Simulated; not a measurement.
## FeH2O2: which magnetic order is lowest

A self-consistent run ends on one state, which hangs on the start. Several orders of FeH2O2 are therefore started and their energies compared.

Calculated with an electronic-structure code; LDA with U = 3.6 eV on Fe d; plane-wave spin-polarised DFT, collinear, default PAW files, self-consistent single point.

### Step 1. The structure

It takes space group C2 (No. 5, monoclinic). Conventional cell: a = 5.739 Å, b = 3.302 Å, c = 4.648 Å, α = 90.00°, β = 95.32°, γ = 90.00°. Nearest to Fe lie 6 O at 2.14 to 2.21 Å. Nearest to H lie 1 O at 0.98 Å. Nearest to O lie 2 H at 0.98 to 2.16 Å and 3 Fe at 2.14 to 2.21 Å. Farther neighbours and most contacts between anions are not listed.

### Step 2. Run 1 (ferro +)

The first start has every moment pointing the same way.

File input.yaml:

```yaml
crystal:
  lattice:
    - [2.869588, -1.65086, 0.0]
    - [2.869588, 1.65086, 0.0]
    - [-0.43084, 0.0, 4.628226]
  atoms:
    - { symbol: Fe, position: [0.031158, 0.968842, 0.0], spin: 4.0 }
    - { symbol: H, position: [0.419491, 0.169044, 0.573] }
    - { symbol: H, position: [0.830956, 0.580509, 0.427] }
    - { symbol: O, position: [0.347263, 0.270053, 0.775646] }
    - { symbol: O, position: [0.729947, 0.652737, 0.224354] }
magnetization:
  spin_polarized: true
kpoints:
  mp_grid: { grid: [10, 10, 8] }
hamiltonian:
  xc: lda
  hubbard:
    sites: [{ species: Fe, l: d, u_eff: 3.6 }]
    projectors: ortho-atomic
scf:
  occupations: { method: fermi_dirac, width: 0.02 }
checkpoint:
  write: ground.run
  compress: false
  write_wavefunctions: false
  write_every: 100000
```

Started as:

```
dft run input.yaml --threads 4 --pin off --max-ram 8192MiB --backend cpu --events-out ev --progress --plain --runs-dir out
```

Numbers of over 12 decimals in the logs are rounded to 6 here.

Log:

```text
Engine: dft, aarch64-unknown-linux-gnu
Pseudopotentials: kind: paw
Pseudopotential: Fe, paw, valence charge 16, recommended cutoff 420 eV (normal), Fe.paw
Pseudopotential: H, paw, valence charge 1, recommended cutoff 420 eV (normal), H.paw
Pseudopotential: O, paw, valence charge 6, recommended cutoff 420 eV (normal), O.paw
Functional definition: SPW92
  exchange = slater_x
  correlation = pw_c
Crystal: 5 atoms, lattice volume = 43.850 Å³
Basis set: ecut = 420 eV, 857 PW (Γ)
Bands: 22, of which v1, the nominal top of the filled ones, is band 15 counted from 1 (14 counted from 0)
Symmetry: 2 space group operations
Space group: C2 (ITA 5), of the structure as read, at distance tolerance 3.5e-5 Å
Magnetic group: BNS 5.13 (UNI 20), of the structure as read, at distance tolerance 3.5e-5 Å
k-points: 227 of 800 (time reversal used)
Non-local potential: Fe, projectors of the file, l = 0: 3, l = 1: 2, l = 2: 3, l = 3: 1
Non-local potential: H, projectors of the file, l = 0: 2, l = 1: 1
Non-local potential: O, projectors of the file, l = 0: 2, l = 1: 2, l = 2: 1
PAW form: soft (Blöchl's): semilocal exchange-correlation on the pseudo side does not see the compensation charge
PAW frozen core: Fe, regenerated for the run's functional, and the local potential with it (the file was generated under x = pbe(κ = 0.804, μ = 0.219515), c = pbe(β = 0.066725))
PAW frozen core: O, regenerated for the run's functional, and the local potential with it (the file was generated under x = pbe(κ = 0.804, μ = 0.219515), c = pbe(β = 0.066725))
PAW one-centre angular grid: Fe, 590 points (default); XC on 64 Gauss nodes
PAW one-centre angular grid: H, 110 points (default); XC on 64 Gauss nodes
PAW one-centre angular grid: O, 110 points (default); XC on 64 Gauss nodes
Initial density: superposition of atomic densities (chi_scale 0.1, normalization cell, long waves kept (reshape's long-wave potential 0.11 eV rms))
Starting moments: Σ|m| = 4 μB on 1 of 5 sites
Initial wavefunctions: pseudopotential atomic-orbital guess
Functional: x = slater, c = lda
SCF iter   1: F=—  HF=-5563.995602 eV  |F-HF|=—  |Δ(HF+E_count)|=         —  Δρ=3.23e-1 (↑9.12e-2 ↓3.23e-1)  dr2=7.37e1  dr2_m=6.67e0  M=1.724 μB ∫|m|=1.734 μB  β_m=0.30  ethr=3.10e-3  ⟨swp⟩=4.9  Hψ=42559  notcnv=0
preconditioner: auto → Kerker (q_TF=auto, 2.561 Å⁻¹)  [metal: Δε(μ)=0.001 eV  Ē_g=14.086 eV  σ=0.020 eV  W_gap=0.01  n_scr=14 (ndim 8)  ℏωp=26.3 eV  f_vac=0.000  D(μ)=5.01/eV (n_scr^D=76)]
spin=Collinear: Kerker preconditioning applied to the charge; magnetization (m = ρ↑ − ρ↓) channel mixes plain (no charge-response kernel on spin).
SCF iter   2: F=—  HF=-5560.222067 eV  |F-HF|=—  |Δ(HF+E_count)|=    3.77e0  Δρ=8.64e-2 (↑6.44e-2 ↓8.64e-2)  dr2=5.41e0  dr2_m=6.62e-1  M=4.000 μB ∫|m|=4.002 μB  β_m=1.00  ethr=3.10e-3  ⟨swp⟩=3.9  Hψ=27386  notcnv=0  defer=758
SCF iter   3: F=—  HF=-5559.199380 eV  |F-HF|=—  |Δ(HF+E_count)|=    1.02e0  Δρ=4.72e-2 (↑3.59e-2 ↓4.72e-2)  dr2=2.08e0  dr2_m=8.32e-2  M=4.000 μB ∫|m|=4.012 μB  β_m=1.00  ethr=3.10e-3  ⟨swp⟩=2.7  Hψ=21559  notcnv=0  defer=706
SCF iter   4: F=—  HF=-5559.370864 eV  |F-HF|=—  |Δ(HF+E_count)|=   1.71e-1  Δρ=2.74e-2 (↑2.11e-2 ↓2.74e-2)  dr2=8.97e-1  dr2_m=1.24e-2  M=4.000 μB ∫|m|=4.014 μB  β_m=0.30  ethr=3.10e-3  ⟨swp⟩=2.5  Hψ=23263  notcnv=0  defer=793
Mixer restart at iter 4: flushing history
spin-set hold released at iteration 4 (site moments contracting): the magnetisation degrees of freedom join the quasi-Newton model from the next iteration; the mixer history was flushed
SCF iter   5: F=—  HF=-5559.528819 eV  |F-HF|=—  |Δ(HF+E_count)|=   1.58e-1  Δρ=1.42e-2 (↑1.02e-2 ↓1.42e-2)  dr2=2.84e-1  dr2_m=6.26e-3  M=4.000 μB ∫|m|=4.016 μB  β_m=0.51  ethr=2.99e-3  ⟨swp⟩=2.1  Hψ=15278  notcnv=0  defer=921
SCF iter   6: F=—  HF=-5559.841256 eV  |F-HF|=—  |Δ(HF+E_count)|=   3.12e-1  Δρ=6.29e-3 (↑5.52e-3 ↓6.29e-3)  dr2=9.92e-2  dr2_m=1.52e-3  M=4.000 μB ∫|m|=4.013 μB  β_m=0.60  ethr=9.46e-4  ⟨swp⟩=2.0  Hψ=12800  notcnv=0  defer=921
SCF iter   7: F=—  HF=-5559.856882 eV  |F-HF|=—  |Δ(HF+E_count)|=   1.56e-2  Δρ=2.35e-3 (↑2.29e-3 ↓2.35e-3)  dr2=2.05e-2  dr2_m=2.27e-4  M=4.000 μB ∫|m|=4.011 μB  β_m=0.80  ethr=3.31e-4  ⟨swp⟩=2.1  Hψ=14630  notcnv=0  defer=1122
SCF iter   8: F=—  HF=-5559.856074 eV  |F-HF|=—  |Δ(HF+E_count)|=   8.08e-4  Δρ=1.50e-3 (↑1.50e-3 ↓1.26e-3)  dr2=5.67e-3  dr2_m=1.07e-4  M=4.000 μB ∫|m|=4.011 μB  β_m=0.76  ethr=6.84e-5  ⟨swp⟩=2.4  Hψ=14634  notcnv=0  defer=1124
SCF iter   9: F=—  HF=-5559.855167 eV  |F-HF|=—  |Δ(HF+E_count)|=   9.06e-4  Δρ=7.35e-4 (↑3.24e-4 ↓7.35e-4)  dr2=3.93e-4  dr2_m=4.14e-5  M=4.000 μB ∫|m|=4.011 μB  β_m=0.88  ethr=1.89e-5  ⟨swp⟩=2.1  Hψ=14946  notcnv=0  defer=1124
[...]
SCF iter  24: F=-5559.858280 eV  HF=-5559.858280 eV  |F-HF|=5.78e-8  |Δ(HF+E_count)|=   4.20e-7  Δρ=1.43e-5 (↑2.47e-6 ↓1.43e-5)  dr2=2.94e-8  dr2_m=2.01e-8  M=4.000 μB ∫|m|=4.009 μB  β_m=0.90  ethr=3.33e-10  ⟨swp⟩=2.9  Hψ=22833  notcnv=0
iter 25 met the thresholds in force, and the SCF goes on: an eigenvalue changes by 0.09 meV, over its tolerance of 0.06 meV (output.eigenvalues, Limitations)
SCF iter  25: F=-5559.858280 eV  HF=-5559.858280 eV  |F-HF|=1.69e-9  |Δ(HF+E_count)|=   1.35e-7  Δρ=2.46e-6 (↑5.98e-7 ↓2.46e-6)  dr2=1.60e-9  dr2_m=5.64e-10  M=4.000 μB ∫|m|=4.009 μB  β_m=1.00  ethr=9.79e-11  ⟨swp⟩=1.1  Hψ=27931  notcnv=0
Mixer restart at iter 25: flushing history
SCF iter  26: F=-5559.858280 eV  HF=-5559.858280 eV  |F-HF|=8.87e-10  |Δ(HF+E_count)|=   2.39e-9  Δρ=9.85e-7 (↑8.00e-7 ↓9.85e-7)  dr2=1.06e-9  dr2_m=2.97e-11  M=4.000 μB ∫|m|=4.009 μB  ethr=5.35e-12  ⟨swp⟩=1.0  Hψ=28387  notcnv=0
SCF 1 converged in 26 iterations: F = -5559.858280 eV  dr2 = 1.06e-9
  greatest PAW one-centre occupation: 1.006 electrons in one spin orbital (limit 2), on the Fe atom at site 0 (counted from 0), in its partial waves of l = 1
Symmetry: 1 space group operations
k-points: 404 of 800 (time reversal used)
Initial density: read from a saved state, or passed on in memory by an earlier SCF of this step, an earlier step, the calling program or the single point that the run made first
Starting moments: Σ|m| = 4 μB on 1 of 5 sites; this step starts from the density that it was given
Initial wavefunctions: those read from a saved state, or passed on in memory by an earlier step or the calling program
iter 1 solved again at ethr=3.49e-12 eV; its pass at ethr=3.33e-6 eV (dr2=1.05e-9 eV) is discarded
SCF iter   1: F=—  HF=-5559.858280 eV  |F-HF|=—  |Δ(HF+E_count)|=         —  Δρ=9.83e-7 (↑7.89e-7 ↓9.83e-7)  dr2=1.05e-9  dr2_m=2.99e-11  M=4.000 μB ∫|m|=4.009 μB  ethr=3.49e-12  ⟨swp⟩=1.0  Hψ=101765  notcnv=0
preconditioner: auto → none  [insulator: Δε(μ)=1.732 eV  Ē_g=13.922 eV  σ=0.020 eV  W_gap=1.00  n_scr=14 (ndim 8)  ℏωp=26.3 eV  f_vac=0.063  D(μ)=0.00/eV (n_scr^D=0)  ε∞_Penn≈4.6]
SCF iter   2: F=—  HF=-5559.856773 eV  |F-HF|=—  |Δ(HF+E_count)|=   1.51e-3  Δρ=1.08e-3 (↑6.97e-4 ↓1.08e-3)  dr2=5.10e-4  dr2_m=1.90e-5  M=4.000 μB ∫|m|=4.009 μB  ethr=3.33e-6  ⟨swp⟩=1.0  Hψ=82306  notcnv=0
SCF iter   3: F=—  HF=-5559.858279 eV  |F-HF|=—  |Δ(HF+E_count)|=   1.51e-3  Δρ=5.61e-5 (↑4.43e-5 ↓5.61e-5)  dr2=3.01e-6  dr2_m=1.48e-7  M=4.000 μB ∫|m|=4.009 μB  ethr=3.11e-6  ⟨swp⟩=1.0  Hψ=42575  notcnv=0
SCF iter   4: F=-5559.858280 eV  HF=-5559.858280 eV  |F-HF|=3.62e-9  |Δ(HF+E_count)|=   7.84e-7  Δρ=2.95e-6 (↑1.95e-6 ↓2.95e-6)  dr2=5.71e-9  dr2_m=5.41e-10  M=4.000 μB ∫|m|=4.009 μB  ethr=3.33e-10  ⟨swp⟩=1.1  Hψ=38860  notcnv=0
SCF 2 converged in 4 iterations: F = -5559.858280 eV  dr2 = 5.71e-9
an SCF along what the orbitals of the run's state read of its open shells (or to have them read: on a GPU, or by another smearing), with 1 of the crystal's symmetry operations given up (404 k-points in place of 227), reached no lower state that the run goes on to. This is no proof of a minimum
SCF converged after 26 iterations
an eigenvalue changed by more than its tolerance at an iteration that met the thresholds in force, so the SCF went on 2 times, its first undamped step at iteration 25: the last check found none over its tolerance
Magnetization: 4.0000 μB (17.0000 up, 13.0000 down)
Absolute magnetization: 4.0092 μB (∫|ρ↑−ρ↓|, with the PAW one-centre terms)
Spin contamination: 0.0065 ħ² per cell (⟨S²⟩ above its minimum at these occupations)
Per-site moments (μB) at R_I (Å): [(3.457461, 0.881690), (0.00171422, 0.404472), (0.00171422, 0.404472), (0.041926, 0.404472), (0.041926, 0.404472)]
Free energy (F): -5559.858280 eV
Harris-Foulkes:  -5559.858280 eV  (|F-HF|=8.87e-10)
Internal energy: -5559.858280 eV  (E = F + TS)
E sigma→0 (E₀):  -5559.858280 eV
Fermi energy:    6.871899 eV
--- Per-component energies (eV) ---
  E_band       = -451.260090
  E_kinetic    = 712.292012
  E_local      = -4044.533009  (includes V_loc(G=0)·N_el)
  E_nonlocal   = 339.723203
  E_hartree    = 1642.386244
  E_xc         = -273.147800
  E_vxc        = -352.466599  (∫ρ·V_xc dr)
  E_hubbard    = 0.569272  (on-site DFT+U / exact-exchange correction)
  E_vhub       = -10.175462  (the Hubbard potential's part of the band-sum identity)
  E_paw        = -1606.526533  (= ΣΔE_a)
  E_vpaw       = -380.877108  (= ΣTr[D̂ρ^β])
  E_aug_tail   = 0.003530  (compensation charges beyond the density's cutoff)
  E_ewald      = -2331.220578
  E_core_change = 0.595379  (= ΣΔE_core)
  E_smearing   = -0.000000  (= −TS)
  E_closure    = 0.000000  (closes the sum)
  Σ components = -5559.858280   (vs F -5559.858280, Δ=0.00e0)
Occupation matrices written to <dir>
```

Run time: 66 s. Hardware: 4 threads of Arm Neoverse V1, shared host; peak memory 2.2 GiB; 4 min of CPU time.

Site moment by atom:

```
atom  site moment (μB)
 Fe1              3.46
  H2              0.00
  H3              0.00
  O4              0.04
  O5              0.04
```

The run ends ferromagnetic, with moments up to 3.46 μB.

### Step 3. Order 2, typed as antiferro q=(0,1/2,1/2) +−

Wavevectors q are in fractions of the reciprocal vectors of the first cell as typed.

Now an order with opposed moments, at the same cutoff and smearing.

To compare like with like, the orbital state of the lowest run so far is carried over.

This order needs a doubled cell of 10 atoms.

File input.yaml:

```yaml
crystal:
  lattice:
    - [2.869588, -1.65086, 0.0]
    - [5.739176, 3.30172, 0.0]
    - [2.438748, 1.65086, 4.628226]
  atoms:
    - { symbol: Fe, position: [0.031158, 0.484421, 0.0], spin: 4.0 }
    - { symbol: Fe, position: [0.031158, 0.984421, 0.0], spin: -4.0 }
    - { symbol: H, position: [0.419491, 0.798022, 0.573] }
    - { symbol: H, position: [0.419491, 0.298022, 0.573] }
    - { symbol: H, position: [0.830956, 0.0767545, 0.427] }
    - { symbol: H, position: [0.830956, 0.5767545, 0.427] }
    - { symbol: O, position: [0.347263, 0.7472035, 0.775646] }
    - { symbol: O, position: [0.347263, 0.2472035, 0.775646] }
    - { symbol: O, position: [0.729947, 0.2141915, 0.224354] }
    - { symbol: O, position: [0.729947, 0.7141915, 0.224354] }
magnetization:
  spin_polarized: true
kpoints:
  mp_grid: { grid: [10, 6, 7] }
hamiltonian:
  xc: lda
  hubbard:
    occupation_matrices:
      a0_more:
        matrix:
          - [0.996, 0.0005, 0.0, 0.0003, 0.0]
          - [0.0005, 0.9969, 0.0, -0.0011, 0.0]
          - [0.0, 0.0, 0.9972, 0.0, 0.0009]
          - [0.0003, -0.0011, 0.0, 0.9969, 0.0]
          - [0.0, 0.0, 0.0009, 0.0, 0.9969]
      a0_less:
        matrix:
          - [0.9474, -0.1182, 0.0, 0.1295, 0.0]
          - [-0.1182, 0.1095, 0.0, 0.0345, 0.0]
          - [0.0, 0.0, 0.0772, 0.0, -0.043]
          - [0.1295, 0.0345, 0.0, 0.092, 0.0]
          - [0.0, 0.0, -0.043, 0.0, 0.0734]
    sites:
      - { site: 0, l: d, u_eff: 3.6, starting_ns: [{ spin: up, occupation_matrix: a0_more }, { spin: down, occupation_matrix: a0_less }] }
      - { site: 1, l: d, u_eff: 3.6, starting_ns: [{ spin: up, occupation_matrix: a0_less }, { spin: down, occupation_matrix: a0_more }] }
    projectors: ortho-atomic
scf:
  occupations: { method: fermi_dirac, width: 0.02 }
  lower_state_search: "off"
checkpoint:
  write: ground.run
  compress: false
  write_wavefunctions: false
  write_every: 100000
```

Log:

```text
[...]
Crystal: 10 atoms, lattice volume = 87.701 Å³
Basis set: ecut = 420 eV, 1699 PW (Γ)
Bands: 44, of which v1, the nominal top of the filled ones, is band 30 counted from 1 (29 counted from 0)
Symmetry: 1 space group operations
[...]
k-points: 212 of 420 (time reversal used)
[...]
Starting moments: Σ|m| = 8 μB on 2 of 10 sites
Starting magnetic order: antiferromagnet; a translation exchanges its spin sublattices: spin-degenerate at every k-point
[...]
the translation (0, 0.5, 0) carries every atom to within crystal.symmetry.tolerance of an atom of its element with the starting moment reversed, but both spin channels are solved: the dense FFT box has an odd point count along it
SCF iter   1: F=—  HF=-11128.802088 eV  |F-HF|=—  |Δ(HF+E_count)|=         —  Δρ=1.65e-1 (↑1.65e-1 ↓1.65e-1)  dr2=7.78e1  dr2_m=4.56e0  M=0.000 μB ∫|m|=5.276 μB  β_m=0.30  ethr=3.10e-3  ⟨swp⟩=5.8  Hψ=70160  notcnv=0  defer=168
[...]
SCF iter   2: F=—  HF=-11121.149522 eV  |F-HF|=—  |Δ(HF+E_count)|=    7.65e0  Δρ=5.69e-2 (↑5.69e-2 ↓5.69e-2)  dr2=6.18e0  dr2_m=9.24e-1  M=0.000 μB ∫|m|=7.678 μB  β_m=1.00  ethr=3.10e-3  ⟨swp⟩=4.0  Hψ=44309  notcnv=0  defer=2606
[...]
spin=Collinear: Resta preconditioning applied to the charge; magnetization (m = ρ↑ − ρ↓) channel mixes plain (no charge-response kernel on spin).
SCF iter   3: F=—  HF=-11119.928962 eV  |F-HF|=—  |Δ(HF+E_count)|=    1.22e0  Δρ=2.84e-2 (↑2.84e-2 ↓2.84e-2)  dr2=2.55e0  dr2_m=5.67e-3  M=0.000 μB ∫|m|=7.689 μB  β_m=1.00  ethr=3.10e-3  ⟨swp⟩=3.1  Hψ=35092  notcnv=0  defer=3920
[...]
SCF iter  20: F=-11119.714434 eV  HF=-11119.714434 eV  |F-HF|=4.91e-8  |Δ(HF+E_count)|=   5.25e-8  Δρ=7.17e-6 (↑6.56e-6 ↓7.17e-6)  dr2=7.95e-8  dr2_m=7.76e-9  M=0.000 μB ∫|m|=7.752 μB  ethr=9.04e-11  ⟨swp⟩=3.0  Hψ=40277  notcnv=0
SCF 1 converged in 20 iterations: F = -11119.714434 eV  dr2 = 7.95e-8
[...]
SCF converged after 20 iterations
Magnetization: 0.0000 μB (30.0000 up, 30.0000 down)
Absolute magnetization: 7.7542 μB (∫|ρ↑−ρ↓|, with the PAW one-centre terms)
[...]
Per-site moments (μB) at R_I (Å): [(3.448649, 0.881690), (-3.448650, 0.881690), (-0.000158456, 0.404472), (0.000158497, 0.404472), (0.0015462, 0.404472), (-0.00154614, 0.404472), (0.017852, 0.404472), (-0.017851, 0.404472), (0.011878, 0.404472), (-0.011877, 0.404472)]
Free energy (F): -11119.714434 eV
[...]
Internal energy: -11119.714434 eV  (E = F + TS)
E sigma→0 (E₀):  -11119.714434 eV
Fermi energy:    6.951285 eV
[...]
--- Specified on-site occupations, and those of the state reported ---
  electrons in the specified blocks: 12.5668 specified, 12.5751 found
  site 0 (l=d) ↓: largest change of an orbital's occupation 0.0311; electrons 1.2995 specified, 1.3033 found; spectral distance 0.0026
  site 1 (l=d) ↑: largest change of an orbital's occupation 0.0311; electrons 1.2995 specified, 1.3033 found; spectral distance 0.0026
[...]
Occupation matrices written to <dir>
```

Run time: 79 s. Hardware: 4 threads; peak memory 1.5 GiB; 5.2 min of CPU time.

Site moment by atom:

```
atom  site moment (μB)
 Fe1              3.45
 Fe2             -3.45
  H3              0.00
  H4              0.00
  H5              0.00
  H6              0.00
  O7              0.02
  O8             -0.02
  O9              0.01
 O10             -0.01
```

The run ends antiferromagnetic, with moments up to 3.45 μB, 0.213 meV an atom above the first run in free energy.

### Step 4. Order 3, typed as antiferro q=(0,0,1/2) +−

The density is converged from the given moments; the state reached depends on that start.

The shells start from the occupation matrices of the lowest run so far, in the hope that the orders share one orbital state.

This order needs a doubled cell of 10 atoms.

This run holds the same structure in another cell (b 6.621 → 3.311 Å, c 5.486 → 9.296 Å, α 57.6 → 94.6°, β 76.4 → 94.6°).

input.yaml, the sections that differ from step 3:

```yaml
crystal:
  lattice:
    - [2.869588, -1.65086, 0.0]
    - [2.869588, 1.65086, 0.0]
    - [-0.86168, 0.0, 9.256452]
  atoms:
    - { symbol: Fe, position: [0.031158, 0.968842, 0.0], spin: 4.0 }
    - { symbol: Fe, position: [0.031158, 0.968842, 0.5], spin: -4.0 }
    - { symbol: H, position: [0.419491, 0.169044, 0.2865] }
    - { symbol: H, position: [0.419491, 0.169044, 0.7865] }
    - { symbol: H, position: [0.830956, 0.580509, 0.2135] }
    - { symbol: H, position: [0.830956, 0.580509, 0.7135] }
    - { symbol: O, position: [0.347263, 0.270053, 0.387823] }
    - { symbol: O, position: [0.347263, 0.270053, 0.887823] }
    - { symbol: O, position: [0.729947, 0.652737, 0.112177] }
    - { symbol: O, position: [0.729947, 0.652737, 0.612177] }
kpoints:
  mp_grid: { grid: [10, 10, 4] }
# magnetization, hamiltonian, scf, checkpoint: as in step 3
```

Log:

```text
[...]
Crystal: 10 atoms, lattice volume = 87.701 Å³
Basis set: ecut = 420 eV, 1737 PW (Γ)
Bands: 44, of which v1, the nominal top of the filled ones, is band 30 counted from 1 (29 counted from 0)
Symmetry: 2 space group operations
[...]
k-points: 117 of 400 (time reversal used)
[...]
Starting moments: Σ|m| = 8 μB on 2 of 10 sites
[...]
Free energy (F): -11119.719557 eV
[...]
Internal energy: -11119.719557 eV  (E = F + TS)
E sigma→0 (E₀):  -11119.719557 eV
Fermi energy:    6.956433 eV
[...]
--- Specified on-site occupations, and those of the state reported ---
  electrons in the specified blocks: 12.5668 specified, 12.5720 found
[...]
Occupation matrices written to <dir>
[key lines of the parts left out:]
SCF converged after 12 iterations
Magnetization: 0.0000 μB (30.0000 up, 30.0000 down)
```

Wall time 14 s (4 threads); peak memory 0.84 GiB; 53 s of CPU time.

Site moment by atom:

```
atom  site moment (μB)
 Fe1              3.46
 Fe2             -3.46
  H3              0.00
  H4              0.00
  H5              0.00
  H6              0.00
  O7             -0.04
  O8              0.04
  O9              0.04
 O10             -0.04
```

The run ends antiferromagnetic, with moments up to 3.46 μB, 0.300 meV an atom below the first run in free energy.

(Part 1 of 2 ends here.)

[Logs and program files are shortened in this print: banners, set-up blocks, solver, clock and traceback lines can be left out without a mark of their own.]

[Logs are printed without paths, hosts, clocks, repeated set-up lines and the standing remarks that a program may print on its own settings, such as how far it seeks lower states.]

[Hosts, paths, dates, database ids (printed as entryN), source tags and the programs' standing remarks are cut or masked in the printed files.]

[Where a cell is said to come from a database of computed structures, the database is the Materials Project.]
